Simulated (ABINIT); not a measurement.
# Heavy-hole branches of zinc-blende CdS along Γ-K from the bands along Γ-X and Γ-L

Models of hole transport need the curvature of the valence bands in every direction, while a band plot shows only a few lines. In zinc-blende CdS without spin-orbit coupling, three states meet at the valence top at Γ. We ask what the twofold branches along Γ-X and Γ-L say about the two heavier branches along Γ-K, and why the light branch can be left out.

## The quadratic Hamiltonian

The periodic part u of a Bloch state obeys

[p²/2m₀ + V + (ħ/m₀) k·p + ħ²k²/2m₀] u = E u.

At k = 0 the valence top E_v has three real states x, y, z, which transform like the coordinates. The term linear in k vanishes among them. The twofold rotations leave only elements such as ⟨x|p_z|y⟩. The mirror that exchanges x and y makes this equal to ⟨y|p_z|x⟩, whereas p = −iħ∇ between real functions makes it the negative of that.

We now stop at second order in k, which is the main approximation. With i and j among x, y, z, and n running over all other states at Γ,

E_ij = (E_v + ħ²k²/2m₀) δ_ij + (ħ²/m₀²) Σ_n ⟨i|k·p|n⟩⟨n|k·p|j⟩/(E_v − E_n).

Counting energy downward from E_v and dividing by ħ²/2m₀ gives the hole matrix

H_ij = −k² δ_ij + (2/m₀) Σ_n ⟨i|k·p|n⟩⟨n|k·p|j⟩/(E_n − E_v).

The twofold rotations remove all products of k components except these, and their cyclic partners:

H_xx = L k_x² + M (k_y² + k_z²)

H_xy = N k_x k_y

The coefficients are

L = −1 + (2/m₀) Σ_n |⟨x|p_x|n⟩|²/(E_n − E_v)

M = −1 + (2/m₀) Σ_n |⟨x|p_y|n⟩|²/(E_n − E_v)

N = (2/m₀) Σ_n [⟨x|p_x|n⟩⟨n|p_y|y⟩ + ⟨x|p_y|n⟩⟨n|p_x|y⟩]/(E_n − E_v).

With nonlocal pseudopotentials the sums change in detail, but symmetry keeps the form of H.

## Three directions

Along [100] the matrix is diagonal, with entries L, M, M times k². The twofold branch has curvature M.

Along [111] every diagonal element is (L + 2M)k²/3 and every off-diagonal one is Nk²/3. The two combinations whose coefficients sum to zero have

D = (L + 2M − N)/3.

Along [110] we have k_x² = k_y² = k²/2, so that H_xx = H_yy = (L + M)k²/2, H_xy = Nk²/2 and H_zz = Mk². The branches are

(0,0,1): M

(1,−1,0): (L + M − N)/2

(1,1,0): (L + M + N)/2.

The definition of D gives L − N = 3D − 2M, and hence for the (1,−1,0) branch

m₀/m_b = (3D − M)/2.

If D = M, this also becomes M, as it must for an isotropic band.

## Why the light branch is not needed

The two heavier branches contain L and N only as L − N. An s-like conduction state at E₀ above the valence top has ⟨x|p_x|s⟩ = ⟨y|p_y|s⟩ = P and ⟨x|p_y|s⟩ = 0. With E_P = 2|P|²/m₀ it adds E_P/E₀ to L, the same to N, and nothing to M. It therefore drops out of L − N. The light (1,1,0) branch, polarised along k, receives the whole term.

## The numbers for CdS

The bands come from a density-functional calculation with the PBE functional at a measured lattice constant. Starting structures of one or more of the runs came from the Crystallography Open Database. Each path point lies one eighth of the way from Γ to X, L or K.

| quantity | symbol | value | unit | origin |
| --- | --- | --- | --- | --- |
| first path point along Γ-X, [100] | k_100 | 0.1346 | 1/Å | computed [1] |
| depth of the twofold branch below the valence top there | E_100 | 87.30 | meV | computed [1] |
| first path point along Γ-L, [111] | k_111 | 0.1166 | 1/Å | computed [1] |
| depth of the twofold branch there | E_111 | 32.10 | meV | computed [1] |
| first path point along Γ-K, [110] | k_110 | 0.1428 | 1/Å | computed [1] |
| direct gap at Γ (context) | E_0 | 1.145 | eV | computed [1] |
| cubic lattice constant (context) | a | 5.833 | Å | from the cell |

[1] Computed: ABINIT 10.8.3, DFT, PBE, plane waves, norm-conserving pseudopotentials.

Constants: ħ^2/2m_0 = 3.81 eV Å².

The branch along [100] gives

M = E₁₀₀/[(ħ²/2m₀) k₁₀₀²] = 0.08730 eV/[3.81 eV Å² × (0.1346 Å⁻¹)²] = 1.265.

The branch along [111] gives

D = E₁₁₁/[(ħ²/2m₀) k₁₁₁²] = 0.03210 eV/[3.81 eV Å² × (0.1166 Å⁻¹)²] = 0.6197.

The heavy masses in these two directions are

m₁₀₀ = m₀/M = m₀/1.265 = 0.791 m₀

m₁₁₁ = m₀/D = m₀/0.6197 = 1.61 m₀.

The combination free of the s-like state is

L − N = 3 × 0.6197 − 2 × 1.265 = −0.671.

An isotropic band would need L − N = +M, so the warping is strong. For the (1,−1,0) branch along [110],

m₀/m_b = (3 × 0.6197 − 1.265)/2 = 0.297,

which is a mass of roughly 3.4 m₀. Its depth at the path point is

E_b = 0.297 × 3.81 eV Å² × (0.1428 Å⁻¹)² = 0.0231 eV = 23.1 meV.

The (0,0,1) branch keeps the mass 0.791 m₀ and lies at

E_c = 1.265 × 3.81 eV Å² × (0.1428 Å⁻¹)² = 0.0983 eV = 98.3 meV.

| quantity | this estimate | held against | unit | estimate less reference |
| --- | --- | --- | --- | --- |
| depth along [110], branch (1,−1,0) | 23.1 | 23.7 (a) | meV | −0.60 (−2.5 %) |
| depth along [110], branch (0,0,1) | 98.3 | 100 (a) | meV | −1.7 (−1.7 %) |

(a) Full calculation, as in [1].

## What the comparison shows

The reference is the same PBE band calculation, read along Γ-K at a point not used in the fit. The comparison therefore tests the quadratic law and not the functional. The branches were matched by order of depth, with the light branch taken as the deepest.

Both estimates are too shallow, by 0.60 meV and 1.7 meV, which is more than rounding explains. Since both sides share one calculation, terms beyond k² are the likely cause. M and D were each read at a single point, where such terms are already present. The masses therefore describe the step from Γ to that point and are not limits at Γ. The reference along [110] carries higher terms of its own. One point per direction cannot separate them from the k² part; the further points along Γ-X, which could help to do so for M, were left out.

For the (1,−1,0) branch the subtraction magnifies errors: 1 % in D moves the result by about 3 %, and 1 % in M by about 2 % the other way. An error of less than 1 % in D alone would be enough for its miss of 2.5 %, but the comparison does not show whether the miss arises in D, in M or along [110] itself.

The light branch would bring in a further error, which the heavier ones avoid at second order. Let t = (E_P/E₀)(ħ²k²/2m₀) be the second-order term of the s-like state. Coupling to that state alone gives the depth t(1 − t/E₀ + …), so the quadratic law is off by about the fraction t/E₀ as long as this is small. For a given E_P the fraction grows as 1/E₀², which makes a small gap harmful. Its size in CdS is not established here, because the tables give neither E_P nor the depth of the light branch, which was left out of the comparison.

## Reach of the result

PBE makes the gap too small, which would distort the light mass most. The heavier branches escape this error at second order, but they still depend on more distant states. Conduction states placed too low raise M, while cadmium d states placed too close below the valence top lower it; the net error is not settled here.

Spin-orbit coupling affects the directions differently. Along [100] and [111] the twofold pair contains a state with angular momentum 3/2 about k, which has no partner to mix with. The heavy curvatures M and D therefore survive, apart from small terms linear in k. Along [110] the two heavier branches do mix, and their separate curvatures return only at hole energies well above the split-off energy. In sulfides that energy is roughly several tens of meV, so the flat branch at 23.1 meV describes the problem without spin, not a real hole at that wave number.

The common form of CdS is wurtzite, whose crystal field already splits the threefold top. The masses found here belong to the cubic form. Without spin-orbit coupling, its flat (1,−1,0) branch draws the heavy-hole energy surface out along the ⟨110⟩ directions into a star. With the coupling, this shape does not hold near the valence top. There the heavy curvature along [110] lies between D and M, so [111] is the heaviest of the three directions, and the mass of 3.4 m₀ does not apply.

## A neighbouring quantity

The same law gives the branch polarised along (1,−1,0) when k points along [112]. For k = (q, q, c) this state does not mix with the other two, and

H = (L + M − N) q² + M c².

Along [112] its inverse mass is therefore the plain average of those along [100] and [111]. Comparing that average with a band computed along [112] would test the angular law by interpolation, without the subtraction that magnifies errors along [110].

Measured cost of this study's runs, whether or not they are used above (ABINIT, PBE, CdS, 2 atoms, cutoff 47 Ha), all on 8 MPI ranks of AMD EPYC 9R45 (Zen 5), shared host:

| run | k-mesh | wall time |
| --- | --- | --- |
| SCF | 6×6×6 | 5.7 s |
| bands | – | 8.7 s |

Each time is that of one step. Some steps read the files of earlier runs, which need not all be listed here.
